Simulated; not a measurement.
# Al2O3 (R-3c): Si_Al, q = 0

How does the lattice of Al2O3 (R-3c) respond to Si_Al at charge 0, and which states lie at the filling edge? The model is a cell of 80 host atoms with 1 Al taken out and 1 Si put in.

Program: an electronic-structure code. Level of theory: plane-wave PAW DFT, PBEsol; relaxation and single points of a defect supercell. Results are calculated unless marked as measured.

## Step 1: The structure

The cell holds 80 atoms: 31 Al, 1 Si and 48 O. Cell: a = 10.278 Å, b = 10.278 Å, c = 10.278 Å, α = 55.3°, β = 55.3°, γ = 55.3°. It derives from Al2O3 (space group R-3c). Nearest the centre at fractional (0.426, 0.426, 0.426): Si2 at 0.00 Å, O49 at 1.86 Å, O20 at 1.86 Å, O26 at 1.86 Å, O47 at 1.97 Å, O25 at 1.97 Å, O18 at 1.97 Å, Al1 at 2.66 Å.

As a file:

```xyz
80
Lattice="4.7733 2.7559 8.6752 -4.7733 2.7559 8.6752 0.0000 -5.5117 8.6752" Properties=species:S:1:pos:R:3 pbc="T T T"
Al    0.0000    0.0000    8.4317
Si    0.0000    0.0000   11.0876
Al    0.0000    0.0000    1.9253
Al    0.0000    0.0000    4.5811
O     0.9268   -1.3779    5.4220
O     1.6567    0.1137    7.5908
O    -1.6567   -0.1137    5.4220
O     0.7299    1.4916    5.4220
O    -0.7299   -1.4916    7.5908
O    -0.9268    1.3779    7.5908
Al    0.0000   -2.7559   12.7694
Al    0.0000   -2.7559   15.4252
Al    0.0000   -2.7559    6.2629
Al    0.0000   -2.7559    8.9188
O     0.9268   -4.1338    9.7597
O     1.6567   -2.6422   11.9285
O    -1.6567   -2.8696    9.7597
O     0.7299   -1.2642    9.7597
O    -0.7299   -4.2475   11.9285
O    -0.9268   -1.3779   11.9285
Al   -2.3867    1.3779   12.7694
Al   -2.3867    1.3779   15.4252
Al   -2.3867    1.3779    6.2629
Al   -2.3867    1.3779    8.9188
O    -1.4598    0.0000    9.7597
O    -0.7299    1.4916   11.9285
O    -4.0434    1.2642    9.7597
O    -1.6567    2.8696    9.7597
O    -3.1166   -0.1137   11.9285
O    -3.3135    2.7559   11.9285
Al   -2.3867   -1.3779   17.1070
Al   -2.3867   -1.3779   19.7628
Al   -2.3867   -1.3779   10.6005
Al   -2.3867   -1.3779   13.2564
O    -1.4598   -2.7559   14.0973
O    -0.7299   -1.2642   16.2661
O    -4.0434   -1.4916   14.0973
O    -1.6567    0.1137   14.0973
O    -3.1166   -2.8696   16.2661
O    -3.3135    0.0000   16.2661
Al    2.3867    1.3779   12.7694
Al    2.3867    1.3779   15.4252
Al    2.3867    1.3779    6.2629
Al    2.3867    1.3779    8.9188
O     3.3135    0.0000    9.7597
O     4.0434    1.4916   11.9285
O     0.7299    1.2642    9.7597
O     3.1166    2.8696    9.7597
O     1.6567   -0.1137   11.9285
O     1.4598    2.7559   11.9285
Al    2.3867   -1.3779   17.1070
Al    2.3867   -1.3779   19.7628
Al    2.3867   -1.3779   10.6005
Al    2.3867   -1.3779   13.2564
O     3.3135   -2.7559   14.0973
O     4.0434   -1.2642   16.2661
O     0.7299   -1.4916   14.0973
O     3.1166    0.1137   14.0973
O     1.6567   -2.8696   16.2661
O     1.4598    0.0000   16.2661
Al    0.0000    2.7559   17.1070
Al    0.0000    2.7559   19.7628
Al    0.0000    2.7559   10.6005
Al    0.0000    2.7559   13.2564
O     0.9268    1.3779   14.0973
O     1.6567    2.8696   16.2661
O    -1.6567    2.6422   14.0973
O     0.7299    4.2475   14.0973
O    -0.7299    1.2642   16.2661
O    -0.9268    4.1338   16.2661
Al    0.0000    0.0000   21.4446
Al    0.0000    0.0000   24.1004
Al    0.0000    0.0000   14.9382
Al    0.0000    0.0000   17.5940
O     0.9268   -1.3779   18.4349
O     1.6567    0.1137   20.6037
O    -1.6567   -0.1137   18.4349
O     0.7299    1.4916   18.4349
O    -0.7299   -1.4916   20.6037
O    -0.9268    1.3779   20.6037
```

Known beforehand: the electronic dielectric constant, (3.29, 3.29, 3.26), and the static one, (9.66, 9.66, 11.75), from a response run on this crystal (DFPT, PBEsol) at that run's own cell.

The cell's shortest repeat is 9.5 Å.

The run is spin-polarised, with the moment locked to 1 μB.

## Step 2: Geometry, PBEsol

Each atom starts 0.05 Å or so off its site in a random direction: a symmetric start keeps its symmetry, and would miss off-centre moves and Jahn–Teller distortions. Forces are taken at one point at (¼, ¼, ¼). The electron count is odd, so at least one spin is unpaired; this run locks the moment at 1 μB.

q0_M1.relax/input.yaml

```yaml
crystal:
  lattice:
    - [2.38665266, 1.37793456, 4.33762254]
    - [-2.38665266, 1.37793456, 4.33762254]
    - [0.0, -2.75586912, 4.33762254]
  atoms:
    - { symbol: Al, position: [0.6479532, 0.6479532, 0.6479532] }
    - { symbol: Al, position: [0.8520468, 0.8520468, 0.8520468] }
    - { symbol: Al, position: [0.1479532, 0.1479532, 0.1479532] }
    - { symbol: Al, position: [0.3520468, 0.3520468, 0.3520468] }
    - { symbol: O, position: [0.44416831, 0.05583169, 0.75] }
    - { symbol: O, position: [0.94416831, 0.25, 0.55583169] }
    - { symbol: O, position: [0.05583169, 0.75, 0.44416831] }
    - { symbol: O, position: [0.75, 0.44416831, 0.05583169] }
    - { symbol: O, position: [0.25, 0.55583169, 0.94416831] }
    - { symbol: O, position: [0.55583169, 0.94416831, 0.25] }
  supercell: [2, 2, 2]
  defects: [{ substitution: { at: 1, symbol: Si } }]
basis:
  ecutwfc: 420
  xc_grid: 2
hamiltonian:
  xc: pbesol
  pseudopotentials: { kind: paw, paw: { folder: soft_1 }, xc_functional: pbe }
kpoints:
  mp_grid: { grid: [1, 1, 1], shift: [0.25, 0.25, 0.25] }
magnetization:
  spin_polarized: true
  initial_magnetization: 1
  spin_locking: { lock_magnetization: hard }
scf:
  occupations: { method: fixed }
  max_iter: 60
output:
  forces: true
  charged_corrections: { epsilon: [3.29, 3.29, 3.26], static_epsilon: [9.66, 9.66, 11.75] }
relax:
  f_tol: 0.02
  max_steps: 80
  random_displacement: { amplitude: 0.05, seed: 5254 }
checkpoint:
  write: "../q0_M1.relax.run"
  compress: false
  write_wavefunctions: true
  write_every: 100000
```

Started as:

```sh
$ dft run input.yaml --threads 4 --pin off --max-ram 7536MiB --backend cpu --events-out ev --progress --plain --runs-dir out
```

Numbers of over 12 decimals in the logs are rounded to 6 here.

Log:

```text
[... repeated set-up lines and file paths are left out, and long positions are rounded to six places ...]
Engine: dft, aarch64-unknown-linux-gnu
Pseudopotentials: kind: paw
Pseudopotential: Al, paw, valence charge 3, recommended cutoff 420 eV (normal), soft_1/Al.paw
Pseudopotential: Si, paw, valence charge 4, recommended cutoff 420 eV (normal), soft_1/Si.paw
Pseudopotential: O, paw, valence charge 6, recommended cutoff 420 eV (normal), soft_1/O.paw
Functional definition: PBEsol
  exchange = pbesol_x
  correlation = pbesol_c
Crystal: 80 atoms, lattice volume = 684.717 Å³
Basis set: ecut = 420 eV, 13355 PW (Γ), exchange–correlation on 144×144×144 points (8 copies of the dense FFT grid, shifted against one another)
Bands: 273, of which v1, the nominal top of the filled ones, is band 193 counted from 1 (192 counted from 0)
Symmetry: 1 space group operations
k-points: 1
Non-local potential: Al, projectors of the file, l = 0: 2, l = 1: 2, l = 2: 1
Non-local potential: Si, projectors of the file, l = 0: 2, l = 1: 2, l = 2: 1
Non-local potential: O, projectors of the file, l = 0: 2, l = 1: 2, l = 2: 1
PAW form: soft (Blöchl's): semilocal exchange-correlation on the pseudo side does not see the compensation charge
PAW frozen core: Al, regenerated for the run's functional, and the local potential with it (the file was generated under x = pbe(κ = 0.804, μ = 0.219515), c = pbe(β = 0.066725))
PAW frozen core: Si, regenerated for the run's functional, and the local potential with it (the file was generated under x = pbe(κ = 0.804, μ = 0.219515), c = pbe(β = 0.066725))
PAW frozen core: O, regenerated for the run's functional, and the local potential with it (the file was generated under x = pbe(κ = 0.804, μ = 0.219515), c = pbe(β = 0.066725))
PAW one-centre angular grid: Al, 110 points (default); XC on 64 Gauss nodes
PAW one-centre angular grid: Si, 110 points (default); XC on 64 Gauss nodes
PAW one-centre angular grid: O, 110 points (default); XC on 64 Gauss nodes
Initial density: superposition of atomic densities (chi_scale 0.1, normalization cell, long waves kept (reshape's long-wave potential 0.05 eV rms))
Starting moments: Σ|m| = 1 μB on 80 of 80 sites
Initial wavefunctions: pseudopotential atomic-orbital guess
Functional: x = pbesol(κ = 0.804, μ = 0.123457), c = pbesol(β = 0.046)
SCF iter   1: F=—  HF=-43946.997032 eV  |F-HF|=—  |Δ(HF+E_count)|=         —  Δρ=5.95e-2 (↑5.88e-2 ↓5.95e-2)  dr2=9.19e1  dr2_m=3.74e-2  M=1.000 μB ∫|m|=1.001 μB  β_m=0.30  ethr=3.10e-3  ⟨swp⟩=5.0  Hψ=1656  notcnv=0  defer=156
preconditioner: auto → Resta (q_TF=auto, 2.479 Å⁻¹)  ε∞=3.3  [insulator: Δε(μ)=1.023 eV  Ē_g=18.296 eV  n_scr=174 (ndim 8)  ℏωp=27.8 eV  f_vac=0.000  ε∞_Penn≈3.3]
spin=Collinear: Resta preconditioning applied to the charge; magnetization (m = ρ↑ − ρ↓) channel mixes plain (no charge-response kernel on spin).
SCF iter   2: F=—  HF=-43927.227234 eV  |F-HF|=—  |Δ(HF+E_count)|=    1.98e1  Δρ=2.89e-2 (↑2.84e-2 ↓2.89e-2)  dr2=2.25e1  dr2_m=4.27e-2  M=1.000 μB ∫|m|=1.006 μB  β_m=0.43  ethr=3.10e-3  ⟨swp⟩=2.5  Hψ=930  notcnv=0  defer=156
SCF iter   3: F=—  HF=-43921.301594 eV  |F-HF|=—  |Δ(HF+E_count)|=    5.93e0  Δρ=1.25e-2 (↑1.23e-2 ↓1.25e-2)  dr2=2.08e0  dr2_m=1.25e-2  M=1.000 μB ∫|m|=1.023 μB  β_m=0.70  ethr=3.10e-3  ⟨swp⟩=2.0  Hψ=846  notcnv=0  defer=155
SCF iter   4: F=—  HF=-43920.926491 eV  |F-HF|=—  |Δ(HF+E_count)|=   3.75e-1  Δρ=1.12e-3 (↑1.12e-3 ↓9.81e-4)  dr2=2.18e-2  dr2_m=2.10e-4  M=1.000 μB ∫|m|=1.043 μB  β_m=0.73  ethr=5.39e-4  ⟨swp⟩=2.5  Hψ=616  notcnv=0  defer=157
SCF iter   5: F=—  HF=-43920.931566 eV  |F-HF|=—  |Δ(HF+E_count)|=   5.07e-3  Δρ=5.40e-4 (↑5.40e-4 ↓5.02e-4)  dr2=5.15e-3  dr2_m=2.36e-5  M=1.000 μB ∫|m|=1.043 μB  β_m=0.70  ethr=5.66e-6  ⟨swp⟩=3.0  Hψ=789  notcnv=0  defer=157
SCF iter   6: F=—  HF=-43920.932217 eV  |F-HF|=—  |Δ(HF+E_count)|=   6.51e-4  Δρ=1.91e-4 (↑1.91e-4 ↓1.84e-4)  dr2=7.51e-4  dr2_m=2.31e-6  M=1.000 μB ∫|m|=1.043 μB  β_m=0.78  ethr=1.34e-6  ⟨swp⟩=2.0  Hψ=929  notcnv=0  defer=157
SCF iter   7: F=—  HF=-43920.932501 eV  |F-HF|=—  |Δ(HF+E_count)|=   2.84e-4  Δρ=4.90e-5 (↑4.90e-5 ↓4.85e-5)  dr2=6.44e-5  dr2_m=2.00e-7  M=1.000 μB ∫|m|=1.043 μB  β_m=0.82  ethr=1.95e-7  ⟨swp⟩=2.0  Hψ=676  notcnv=0  defer=157
SCF iter   8: F=—  HF=-43920.932531 eV  |F-HF|=—  |Δ(HF+E_count)|=   2.93e-5  Δρ=2.65e-5 (↑2.65e-5 ↓2.53e-5)  dr2=1.39e-5  dr2_m=2.64e-8  M=1.000 μB ∫|m|=1.043 μB  β_m=0.74  ethr=2.60e-9  ⟨swp⟩=4.0  Hψ=1577  notcnv=0
SCF iter   9: F=-43920.932529 eV  HF=-43920.932529 eV  |F-HF|=1.60e-7  |Δ(HF+E_count)|=   1.34e-6  Δρ=6.01e-6 (↑6.01e-6 ↓5.79e-6)  dr2=6.51e-7  dr2_m=5.07e-9  M=1.000 μB ∫|m|=1.043 μB  ethr=2.60e-9  ⟨swp⟩=3.5  Hψ=1301  notcnv=0
SCF 1 converged in 9 iterations: F = -43920.932529 eV  dr2 = 6.51e-7
  greatest PAW one-centre occupation: 0.870 electrons in one spin orbital (limit 2), on the O atom at site 48 (counted from 0), in its partial waves of l = 0
relax step   1: F+E_penalty+E_count = -43920.93252908 eV  Δ(F+E_penalty+E_count) = +0.000e0 eV  max|allowed force component| = 2.189e0 eV/Å  Δτ_max = 0.0000 Å  (9 SCF iters, dr2 threshold 1.00e-5 eV, accepted)
[... the SCF cycles and remarks between the steps are left out from here to the last step ...]
relax step   2: F+E_penalty+E_count = -43922.03179797 eV  Δ(F+E_penalty+E_count) = -1.099e0 eV  max|allowed force component| = 1.317e0 eV/Å  Δτ_max = 0.0354 Å  (5 SCF iters, dr2 threshold 1.00e-4 eV, accepted)
relax step   3: F+E_penalty+E_count = -43922.73435956 eV  Δ(F+E_penalty+E_count) = -7.026e-1 eV  max|allowed force component| = 3.633e-1 eV/Å  Δτ_max = 0.0395 Å  (5 SCF iters, dr2 threshold 1.00e-4 eV, accepted)
relax step   4: F+E_penalty+E_count = -43922.84512322 eV  Δ(F+E_penalty+E_count) = -1.108e-1 eV  max|allowed force component| = 3.711e-1 eV/Å  Δτ_max = 0.0402 Å  (7 SCF iters, dr2 threshold 1.00e-5 eV, accepted)
relax step   5: F+E_penalty+E_count = -43922.94654229 eV  Δ(F+E_penalty+E_count) = -1.014e-1 eV  max|allowed force component| = 6.077e-1 eV/Å  Δτ_max = 0.1217 Å  (7 SCF iters, dr2 threshold 1.05e-5 eV, accepted)
relax step   6: F+E_penalty+E_count = -43923.00799681 eV  Δ(F+E_penalty+E_count) = -6.145e-2 eV  max|allowed force component| = 3.114e-1 eV/Å  Δτ_max = 0.0806 Å  (5 SCF iters, dr2 threshold 1.00e-4 eV, accepted)
relax step   7: F+E_penalty+E_count = -43922.99668051 eV  Δ(F+E_penalty+E_count) = +1.132e-2 eV  max|allowed force component| = 4.734e-1 eV/Å  Δτ_max = 0.0571 Å  (6 SCF iters, dr2 threshold 2.55e-5 eV, rejected (line search))
relax step   8: F+E_penalty+E_count = -43923.03710998 eV  Δ(F+E_penalty+E_count) = -2.911e-2 eV  max|allowed force component| = 7.734e-2 eV/Å  Δτ_max = 0.0245 Å  (7 SCF iters, accepted)
relax step   9: F+E_penalty+E_count = -43923.03829100 eV  Δ(F+E_penalty+E_count) = -1.181e-3 eV  max|allowed force component| = 2.188e-2 eV/Å  Δτ_max = 0.0052 Å  (6 SCF iters, accepted)
SCF iter   1: F=—  HF=-43923.037874 eV  |F-HF|=—  |Δ(HF+E_count)|=         —  Δρ=2.44e-5 (↑2.31e-5 ↓2.44e-5)  dr2=1.93e-5  dr2_m=1.09e-8  M=1.000 μB ∫|m|=1.021 μB  β_m=0.30  ethr=5.33e-8  ⟨swp⟩=4.0  Hψ=1065  notcnv=0  defer=152
SCF iter   2: F=—  HF=-43923.038337 eV  |F-HF|=—  |Δ(HF+E_count)|=   4.63e-4  Δρ=1.68e-5 (↑1.58e-5 ↓1.68e-5)  dr2=9.00e-6  dr2_m=7.21e-9  M=1.000 μB ∫|m|=1.021 μB  β_m=0.61  ethr=5.00e-9  ⟨swp⟩=1.0  Hψ=562  notcnv=0  defer=151
SCF iter   3: F=—  HF=-43923.038334 eV  |F-HF|=—  |Δ(HF+E_count)|=   3.00e-6  Δρ=3.21e-6 (↑3.16e-6 ↓3.21e-6)  dr2=2.30e-7  dr2_m=6.03e-10  M=1.000 μB ∫|m|=1.021 μB  β_m=0.60  ethr=2.34e-9  ⟨swp⟩=2.0  Hψ=684  notcnv=0  defer=151
SCF iter   4: F=-43923.038334 eV  HF=-43923.038334 eV  |F-HF|=1.21e-8  |Δ(HF+E_count)|=   4.56e-8  Δρ=1.25e-6 (↑1.25e-6 ↓1.23e-6)  dr2=3.32e-8  dr2_m=1.70e-10  M=1.000 μB ∫|m|=1.021 μB  ethr=2.60e-11  ⟨swp⟩=3.5  Hψ=1291  notcnv=0
SCF 10 converged in 4 iterations: F = -43923.038334 eV  dr2 = 3.32e-8
relax step  10: F+E_penalty+E_count = -43923.03833395 eV  Δ(F+E_penalty+E_count) = -4.294e-5 eV  max|allowed force component| = 6.355e-3 eV/Å  Δτ_max = 0.0006 Å  (4 SCF iters, accepted)
NSCF: frozen V_eff on 1 k-points
the band table was solved once a step of the walk had ended and its energy, with any forces and stress, was formed, with the checks that follow a solve (2835 applications of the Hamiltonian). They found nothing against the state; [...]
SCF converged after 4 iterations
Magnetization: 1.0000 μB (193.0000 up, 192.0000 down)
Absolute magnetization: 1.0211 μB (∫|ρ↑−ρ↓|, with the PAW one-centre terms)
Spin contamination: 0.0001 ħ² per cell (⟨S²⟩ above its minimum at these occupations)
Per-site moments (μB) at R_I (Å): [(0.00332009, 0.759895), (0.021996, 0.734030), (0.00432821, 0.768079), [... 77 left out ...]
Free energy (F): -43923.038334 eV
Harris-Foulkes:  -43923.038334 eV  (|F-HF|=1.21e-8)
Internal energy: -43923.038334 eV  (E = F + TS)
E sigma→0 (E₀):  -43923.038334 eV
Fermi energy:    13.698797 (↑ 13.698797, ↓ 7.499362) eV
--- Per-component energies (eV) ---
  E_band       = 464.577664
  E_kinetic    = 9114.476134
  E_local      = -15720.007414  (includes V_loc(G=0)·N_el)
  E_nonlocal   = 2836.859196
  E_hartree    = 5945.405335
  E_xc         = -4700.388030
  E_vxc        = -5435.558988  (∫ρ·V_xc dr)
  E_paw        = -22218.058171  (= ΣΔE_a)
  E_vpaw       = -2222.040141  (= ΣTr[D̂ρ^β])
  E_aug_tail   = 0.037963  (compensation charges beyond the density's cutoff)
  E_ewald      = -19183.682039
  E_core_change = 2.318691  (= ΣΔE_core)
  E_smearing   = -0.000000  (= −TS)
  E_closure    = 0.000000  (closes the sum)
  Σ components = -43923.038334   (vs F -43923.038334, Δ=0.00e0)
--- Forces (eV/Å), atoms counted from 1 ---
  atom   1  Al    -0.00018124     0.00014607     0.00529704
  atom   2  Si    -0.00056312    -0.00037012    -0.00635470
  [... 15 atoms left out ...]
  atom  18  O      0.00052071    -0.00075790    -0.00115440
  [... 1 atom left out ...]
  atom  20  O      0.00032072     0.00178818     0.00151437
  [... 4 atoms left out ...]
  atom  25  O     -0.00031756    -0.00013760    -0.00049416
  atom  26  O      0.00089092    -0.00133434     0.00165774
  [... 20 atoms left out ...]
  atom  47  O     -0.00002232     0.00085995    -0.00083785
  [... 1 atom left out ...]
  atom  49  O     -0.00190839    -0.00010286     0.00175015
  [... 3 atoms left out ...]
  atom  53  Al    -0.00054397     0.00015422    -0.00053573
  [... 9 atoms left out ...]
  atom  63  Al     0.00014281    -0.00024966    -0.00061711
  [... 17 atoms left out ...]
  max |Σ_I F_I| component: 2.22e-6 eV/Å
--- Band table (eV) ---
  k-point 0 ↑: bands = ["-11.7363", "-11.1724", "-10.8147", "-10.5848", [... 265 left out ...] "20.4976", "20.5127", "20.5843", "20.5936"]
  k-point 0 ↓: bands = ["-11.7137", "-11.1544", "-10.7980", "-10.5669", [... 265 left out ...] "20.5349", "20.5508", "20.6213", "20.6287"]
--- Relaxed structure (10 steps of the walk, 9 accepted, 0 SCFs on fresh bases) ---
  F+E_penalty+E_count = -43923.03833395 eV   max|allowed force component| = 6.355e-3 eV/Å
  atoms:
    - { symbol: Al, position: [0.322035, 0.321331, 0.322268] }
    - { symbol: Si, position: [0.424325, 0.423614, 0.424553] }
    [... 15 atoms left out ...]
    - { symbol: O, position: [0.376066, 0.227033, 0.525443] }
    [... 1 atom left out ...]
    - { symbol: O, position: [0.286787, 0.466627, 0.615509] }
    [... 4 atoms left out ...]
    - { symbol: O, position: [0.227731, 0.524510, 0.376296] }
    - { symbol: O, position: [0.467334, 0.614571, 0.287017] }
    [... 20 atoms left out ...]
    - { symbol: O, position: [0.525214, 0.375358, 0.227969] }
    [... 1 atom left out ...]
    - { symbol: O, position: [0.615280, 0.286077, 0.467565] }
    [... 3 atoms left out ...]
    - { symbol: Al, position: [0.574745, 0.071026, 0.575492] }
    [... 9 atoms left out ...]
    - { symbol: Al, position: [0.575259, 0.574039, 0.071967] }
    [... 17 atoms left out ...]
```

Elapsed: 4.5 min, on 4 threads of Arm Neoverse N1, shared host; peak memory 2.3 GiB.

Step by step:

```csv
step,energy less that of the first step (eV),largest force component (eV/Å)
1,0.0000,2.1889
2,-1.0993,1.3169
3,-1.8018,0.3633
4,-1.9126,0.3711
5,-2.0140,0.6077
6,-2.0755,0.3114
7,-2.0642,0.4734
8,-2.1046,0.0773
9,-2.1058,0.0219
10,-2.1058,0.0064
```

Relaxation step 7 was tried and not accepted.

The atoms that moved most (Å, from the sites as typed, ahead of the random displacement, the mean shift of all atoms taken out):

```csv
atom,dx,dy,dz,length
O26,0.024,-0.089,-0.048,0.104
O20,0.065,0.065,-0.048,0.104
O49,-0.089,0.024,-0.048,0.104
O18,-0.022,0.033,0.035,0.053
O47,-0.018,-0.036,0.035,0.053
O25,0.040,0.002,0.035,0.053
Al1,0.000,0.000,-0.050,0.050
Si2,0.000,0.000,-0.044,0.044
```

The largest force component ends at 0.0064 eV/Å, within the tolerance of 0.02 eV/Å. The energy fell by 2.11 eV, counted from the randomly displaced start.

Neighbours of Si2 at the end:

```csv
atom,distance (Å)
O49,1.779
O26,1.779
O20,1.779
O18,1.891
O47,1.891
O25,1.891
Al1,2.662
Al63,2.809
Al53,2.809
Al33,2.809
```

(Part 1 of 2 ends here.)

[Logs are printed without paths, hosts, clocks, repeated set-up lines and the standing remarks that a program may print on its own settings, such as how far it seeks lower states.]

[Hosts, paths, dates, database ids (printed as entryN), source tags and the programs' standing remarks are cut or masked in the printed files.]

[A defect's name tells the site on which it was built; relaxed atoms can leave that site.]

[For some hosts the program warned that the k-mesh of the response run may be too coarse for force constants and the static dielectric constant; such warnings are not shown here.]
